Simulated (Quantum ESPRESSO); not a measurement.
## Fixed-spin-moment curve of TiAu

How stiff is the total moment of TiAu, and does E(M) have further minima?

Calculated with Quantum ESPRESSO 7.5; PBE; plane waves with GBRV 1.5 PBE potentials, no spin-orbit coupling.

Most raw output is cut from this account.

### 1. The structure

Symmetry: Pmma, No. 51, orthorhombic system. The conventional cell has a = 4.615 Å, b = 2.955 Å, c = 4.948 Å, α = 90.00°, β = 90.00°, γ = 90.00°. Nearest to Ti lie 8 Au at 2.83 to 2.90 Å and 4 Ti at 2.91 to 2.96 Å. Nearest to Au lie 8 Ti at 2.83 to 2.90 Å and 4 Au at 2.89 to 2.96 Å. Farther neighbours are not listed.

The cell comes from Materials Project 2023-11-01, a database of computed structures, and need not be the stable phase.

### 2. No moment imposed

File pw.in:

```
&CONTROL
  calculation = 'scf'
  prefix = 'pwscf'
  outdir = './tmp'
  pseudo_dir = './pseudo'
  disk_io = 'nowf'
/
&SYSTEM
  ibrav = 0
  celldm(1) = 8
  nat = 4
  ntyp = 2
  ecutwfc = 40
  ecutrho = 280
  nbnd = 33
  occupations = 'smearing'
  smearing = 'fd'
  degauss = 0.00734986
  nspin = 2
  starting_magnetization(1) = 0.0833
  starting_magnetization(2) = 0
/
&ELECTRONS
  conv_thr = 8d-09
  electron_maxstep = 150
  mixing_beta = 0.3
/
ATOMIC_SPECIES
Ti     47.8670 ti_pbe_v1.4.uspp.F.UPF
Au    196.9666 au_pbe_v1.uspp.F.UPF
CELL_PARAMETERS alat
   1.0901526168627    0.0000000000000    0.0000000000000
   0.0000000000000    0.6980635076285    0.0000000000000
   0.0000000000000    0.0000000000000    1.1686805710032
ATOMIC_POSITIONS crystal
Ti      0.2500000000    0.0000000000    0.8201905100
Ti      0.7500000000    0.0000000000    0.1798094900
Au      0.2500000000    0.5000000000    0.3241104800
Au      0.7500000000    0.5000000000    0.6758895200
K_POINTS automatic
6 10 6 0 0 0
```

The run is started by

```console
$ OMP_NUM_THREADS=1 mpirun -n 4 pw.x -nk 4 -in pw.in > pw.out
```

The job ended after 2.9 min (4 MPI ranks of Arm Neoverse N1, shared host; peak memory 0.75 GiB; 11 min of CPU time).

Spin moment in the atom's sphere by atom:

```csv
atom,spin moment in the atom's sphere (μB)
Ti1,0.712
Ti2,0.712
Au3,0.031
Au4,0.031
```

Read from the output:

```
smearing term TS       : 0.1233 eV
magnetization          : 1.799 μB
absolute magnetization : 1.829 μB
final state            : ferromagnetic
```

### 3. Moment fixed at 0 μB

The two spin channels are filled to separate Fermi energies, so that the total moment meets the target. Half of the up one less the down one is the slope dE/dM.

pw.in: that of step 2 with these lines changed.

```diff
@@ -19,4 +19,5 @@
   nspin = 2
-  starting_magnetization(1) = 0.0833
+  starting_magnetization(1) = 0.0042
   starting_magnetization(2) = 0
+  tot_magnetization = 0
 /
```

Run time: 2 min. Hardware: 4 MPI ranks; peak memory 0.58 GiB; 8 min of CPU time.

Numbers from this step:

```yaml
magnetization: 0 μB
absolute_magnetization: 0 μB
half_the_difference_of_the_two_fermi_energies: -0.1 meV
largest_moment: 0 μB
```

### 4. Moment fixed at 0.3 μB

pw.in: that of step 3 with these lines changed.

```diff
@@ -19,5 +19,5 @@
   nspin = 2
-  starting_magnetization(1) = 0.0042
+  starting_magnetization(1) = 0.0125
   starting_magnetization(2) = 0
-  tot_magnetization = 0
+  tot_magnetization = 0.3
 /
```

It took 2.7 min on 4 MPI ranks; peak memory 0.75 GiB; 11 min of CPU time.

Spin moment in the atom's sphere by atom:

```csv
atom,spin moment in the atom's sphere (μB)
Ti1,0.133
Ti2,0.133
Au3,-0.003
Au4,-0.003
```

Numbers from this step:

```yaml
magnetization: 0.3 μB
absolute_magnetization: 0.369 μB
half_the_difference_of_the_two_fermi_energies: -38.3 meV
```

### 5. Moment fixed at 0.6 μB

pw.in: that of step 4 with these lines changed.

```diff
@@ -14,3 +14,3 @@
   ecutrho = 280
-  nbnd = 33
+  nbnd = 34
   occupations = 'smearing'
@@ -19,5 +19,5 @@
   nspin = 2
-  starting_magnetization(1) = 0.0125
+  starting_magnetization(1) = 0.025
   starting_magnetization(2) = 0
-  tot_magnetization = 0.3
+  tot_magnetization = 0.6
 /
```

The job ended after 2.8 min (4 MPI ranks; peak memory 0.76 GiB).

Read from the output:

```
magnetization                                 : 0.6 μB
absolute magnetization                        : 0.657 μB
half the difference of the two Fermi energies : -47.8 meV
largest moment                                : 0.2548 μB
```

### 6. An input with a fault

As a test, an input with a fault in it is run.

File pw.in:

```
&CONTROL
  calculation = 'scf'
  prefix = 'pwscf'
  outdir = './tmp'
  pseudo_dir = './pseudo'
  disk_io = 'nowf'
/
&SYSTEM
  ibrav = 0
  nat = 4
  ntyp = 2
  input_dft = 'pbe96x'
  ecutwfc = 40
  ecutrho = 280
  nbnd = 33
  occupations = 'smearing'
  smearing = 'fd'
  degauss = 0.00734986
  nspin = 2
  starting_magnetization(1) = 0.0833
  starting_magnetization(2) = 0
/
&ELECTRONS
  conv_thr = 8d-09
  electron_maxstep = 75
  mixing_beta = 0.3
/
ATOMIC_SPECIES
Ti     47.8670 ti_pbe_v1.4.uspp.F.UPF
Au    196.9666 au_pbe_v1.uspp.F.UPF
CELL_PARAMETERS angstrom
   4.6150713700    0.0000000000    0.0000000000
   0.0000000000    2.9551944000    0.0000000000
   0.0000000000    0.0000000000    4.9475130000
ATOMIC_POSITIONS crystal
Ti      0.2500000000    0.0000000000    0.8201905100
Ti      0.7500000000    0.0000000000    0.1798094900
Au      0.2500000000    0.5000000000    0.3241104800
Au      0.7500000000    0.5000000000    0.6758895200
K_POINTS automatic
6 10 6 0 0 0
```

Wall time 2.3 min (4 MPI ranks); peak memory 0.74 GiB; 9.1 min of CPU time.

The run converged, but its input is faulty, so its numbers are not to be trusted.

The fault in the input: a mistyped functional, which the program reads as gradient terms without local exchange and correlation.

The two runs compared:

```csv
quantity,this run,same start on sound input,difference
largest moment (μB),8.335e-5,0.71180,-0.712
magnetization (μB),0,1.799,-1.80
absolute magnetization (μB),0,1.829,-1.83
```

One result that differs is the largest moment, 8.3e-5 μB against 0.712 μB.

### 7. The curve

The runs not shown differ in the target, the start and the number of states alone. The point at 1.80 μB is the free run, entered with slope zero.

Energy over the lowest against total spin moment:

```csv
total spin moment (μB a cell),energy over the lowest (meV a cell)
0.00,67.8
0.30,61.1
0.60,47.8
0.90,33.0
1.20,18.1
1.50,5.46
1.80,0
1.80,1.8e-4
2.10,7.02
2.40,29.6
2.70,69.0
3.00,127
```

The dE/dM by total spin moment:

```csv
total spin moment (μB a cell),dE/dM (meV/μB)
0.00,-0.137
0.30,-38.3
0.60,-47.8
0.90,-50.0
1.20,-48.2
1.50,-33.3
1.80,0
1.80,0.166
2.10,48.5
2.40,103
2.70,160
3.00,224
```

Largest site moment against total spin moment:

```csv
total spin moment (μB a cell),largest site moment (μB)
0.00,6.6e-5
0.30,0.132
0.60,0.255
0.90,0.374
1.20,0.492
1.50,0.606
1.80,0.712
1.80,0.712
2.10,0.810
2.40,0.903
2.70,0.994
3.00,1.08
```

### 8. Summary of results

* moment of the free run: 1.80 μB a cell
* energy at zero total moment: 67.8 meV a cell over the lowest
* ΔE/ΔM² from the lowest point to 2.10 and to 1.50 μB: 78 and 61 meV/μB²

**Reading.** At zero total moment the site moments vanish, so the 68 meV a cell is the energy of forming them. The points show one minimum alone. All runs start parallel; opposed orders may lie lower. Energies are free energies at an electronic temperature of 1160 K, which lowers moments and differences where the moments are itinerant.

[Logs and program files are shortened in this print: banners, set-up blocks, solver, clock and traceback lines can be left out without a mark of their own.]

[Logs are printed without paths, hosts, clocks, repeated set-up lines and the standing remarks that a program may print on its own settings, such as how far it seeks lower states.]

[Hosts, paths, dates, database ids (printed as entryN), source tags and the programs' standing remarks are cut or masked in the printed files.]

[Where a cell is said to come from a database of computed structures, the database is the Materials Project.]
